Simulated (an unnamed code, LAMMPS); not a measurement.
# Settings and their price: glassy 60SiO2-7Al2O3-17Li2O-17SrO (mol %) (89 atoms)

Density of this cell: 2.88 g/cm³. The cell holds 89 atoms: 18 Si, 4 Al, 10 Li, 5 Sr and 52 O. Cell: a = 10.400 Å, b = 10.400 Å, c = 10.400 Å, α = 90.0°, β = 90.0°, γ = 90.0°. 89 atoms (18 Si, 4 Al, 10 Li, 5 Sr, 52 O) placed at random at 2.76 g/cm³, melted at 4000 K for 10 ps at fixed volume with the Morse and Coulomb pair potential with partial charges (Pedone, Malavasi, Menziani, Cormack and Segre, J. Phys. Chem. B 110, 11780 (2006)). Quenched from 4000 K to 300 K at 50 K/ps and fixed volume, held 10 ps at zero pressure.

Geometry: as in the input.

Reference run: Kohn-Sham DFT, PBE, PAW (set soft_2), plane waves (unnamed code), cutoff 420 eV, Γ point, fixed occupations.

* r.m.s. force component: 1.279 eV/Å
* pressure: 5.189 GPa
* gap (highest filled to lowest empty level): 2.895 eV
* SCF cycles: 10
* time: 33 s on 4 threads of Arm Neoverse N1, shared host

Q: Estimate how much each variant changes the results, and its time and memory.
- functional PBE0
- dispersion D3(BJ)
- norm-conserving potentials (1240 eV)
- cutoff 250 eV

Differences are against the plane-wave reference (Kohn-Sham DFT, PBE, PAW (set soft_2), plane waves), whose r.m.s. force component is 1.28 eV/Å. Energies are set beside the reference only for runs with its functional, potentials and electron count. The program adds a Pulay correction for the finite basis to its stress, so pressure follows the cutoff otherwise than in a code without one. Times are for 4 threads of Arm Neoverse N1, shared host. The reference's time includes grids, which some other runs skip.

| run | Δ force, r.m.s. (meV/Å) | share of r.m.s. force (%) | Δ energy (meV/atom) | Δ pressure (GPa) | Δ gap (eV) | cycles | time | host memory (GiB) |
| --- | --- | --- | --- | --- | --- | --- | --- | --- |
| reference | - | - | - | - | - | 10 | 33 s | 1.4 |
| functional PBE0 | 171 | 13.4 | - | -4.49 | 2.29 | 18 | 6.7 min | 3.4 |
| dispersion D3(BJ) | 8.37 | 0.654 | - | -2.21 | 0 | 10 | 29 s | 1.4 |
| norm-conserving potentials (1240 eV) | 13.6 | 1.07 | - | 0.0263 | 0.0033 | 13 | 2 min | 4.7 |
| cutoff 250 eV | 146 | 11.4 | 1122 | 2.05 | -0.103 | 11 | 15 s | 0.82 |

Among the changes of functional, dispersion, potentials or spin set against this reference, functional PBE0 moves the forces most, by 171 meV/Å r.m.s. (13 %). The setting cutoff 250 eV changes forces by 146 meV/Å r.m.s. The gap changes by +2.29 eV with PBE0. 

[Hosts, paths, dates, database ids (printed as entryN), source tags and the programs' standing remarks are cut or masked in the printed files.]
